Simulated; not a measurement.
## HgSe (F-43m): a volume series of phonon spectra: phonons, V/V0 1.05

DFT PBEsol, scalar-relativistic, plane waves, PAW.

Phonons at this volume give one point of F(V, T); meshes stay fixed along the series.

Input file input.yaml:

```yaml
crystal:
  lattice:
    - [0.0, 3.1166505574, 3.1166505574]
    - [3.1166505574, 0.0, 3.1166505574]
    - [3.1166505574, 3.1166505574, 0.0]
  atoms:
    - { symbol: Hg, position: [0.0, 0.0, 0.0] }
    - { symbol: Se, position: [0.25, 0.25, 0.25] }
kpoints:
  mp_grid: { grid: [12, 12, 12] }
hamiltonian:
  xc: pbesol
scf:
  occupations: { method: methfessel_paxton, width: 0.2 }
  lower_state_search: "off"
output:
  eigenvalues: true
phonons:
  method: dfpt
  qmesh: [4, 4, 4]
  temperatures: { t_max: 1000, t_step: 50 }
  qpath:
    path:
      - [[0.0, 0.0, 0.0], [-0.5, -0.5, 0.0], [-0.375, -0.375, 0.25]]
      - [[-0.375, 0.0, 0.375], [0.0, 0.0, 0.0], [0.0, 0.0, 0.5], [-0.5, -0.25, 0.25], [-0.5, -0.5, 0.0]]
    npoints: 10
```

Run with:

```bash
$ dft run input.yaml --threads 4 --pin off --max-ram 8192MiB --backend cpu --events-out ev --progress --plain --runs-dir out
```

Before running it: what should come out for the phonon branches?

With 2 atoms in the cell there are 6 branches, three of them acoustic and zero at Γ. The masses differ by a factor of 2.5 (Hg against Se): the 3 top branches, three for each Se, split off, and on this path no mode lies between 90 and 110 cm⁻¹.

No LO-TO term. Phonon branches along the path, in cm⁻¹:

| point | branch 1 | branch 2 | branch 3 | branch 4 | branch 5 | branch 6 |
| --- | --- | --- | --- | --- | --- | --- |
| Γ | 0 | 0 | 0 | 110 | 110 | 110 |
| halfway | 26 | 26 | 63 | 134 | 134 | 152 |
| X | 23 | 23 | 90 | 151 | 151 | 153 |
| halfway | 24 | 26 | 88 | 149 | 150 | 157 |
| U | 25 | 26 | 85 | 146 | 149 | 162 |
| jump to K | 25 | 26 | 85 | 146 | 149 | 162 |
| halfway | 20 | 35 | 65 | 126 | 138 | 155 |
| Γ | 0 | 0 | 0 | 110 | 110 | 110 |
| halfway | 21 | 21 | 61 | 123 | 123 | 154 |
| L | 25 | 25 | 82 | 132 | 132 | 162 |
| halfway | 25 | 30 | 80 | 140 | 144 | 162 |
| W | 26 | 33 | 83 | 146 | 154 | 161 |
| halfway | 25 | 29 | 86 | 147 | 152 | 158 |
| X | 23 | 23 | 90 | 151 | 151 | 153 |

The phonon branches as a text plot (rows in cm⁻¹):

```
    160 |        *     *********             ******************
    153 |      ** ******        *           *            ********
    146 |    **  ***   ********* *         *          **********
    139 |       *           *   * **                ****
    132 |   *  *             *** *        *    ******
    126 |  * **                 * ***    *  ***
    119 |  **                    ****     **
    112 |**                         ******
    105 |
     98 |
     92 |           ***                                        **
     85 |         **   *****                     *      *******
     78 |        *          ***                ** ******
     71 |       *              *             **
     65 |      *                *           *
     58 |                        *
     51 |    **                            *
     44 |   *                     **      *
     37 |                      **
     31 |  *               * **  *  *    *          ***********
     24 |   ********************  **        *********************
     17 | **                    **  **  * **
     10 | *                       ****   *
      3 |*                           ****
         Γ           X  U|K            Γ         L        W     X
```

Run time: 9.9 min on 4 threads of Arm Neoverse V1, shared host (DFPT phonons, PBEsol, HgSe, 2 atoms, k-mesh 12×12×12, cutoff 420 eV, q-mesh 4×4×4).

[Logs are printed without paths, hosts, clocks, repeated set-up lines and the standing remarks that a program may print on its own settings, such as how far it seeks lower states.]

[Hosts, paths, dates, database ids (printed as entryN), source tags and the programs' standing remarks are cut or masked in the printed files.]

[A step with changed settings may run another functional than the one named; its input shows which.]

[Of the runs on displaced cells, only some may be shown.]
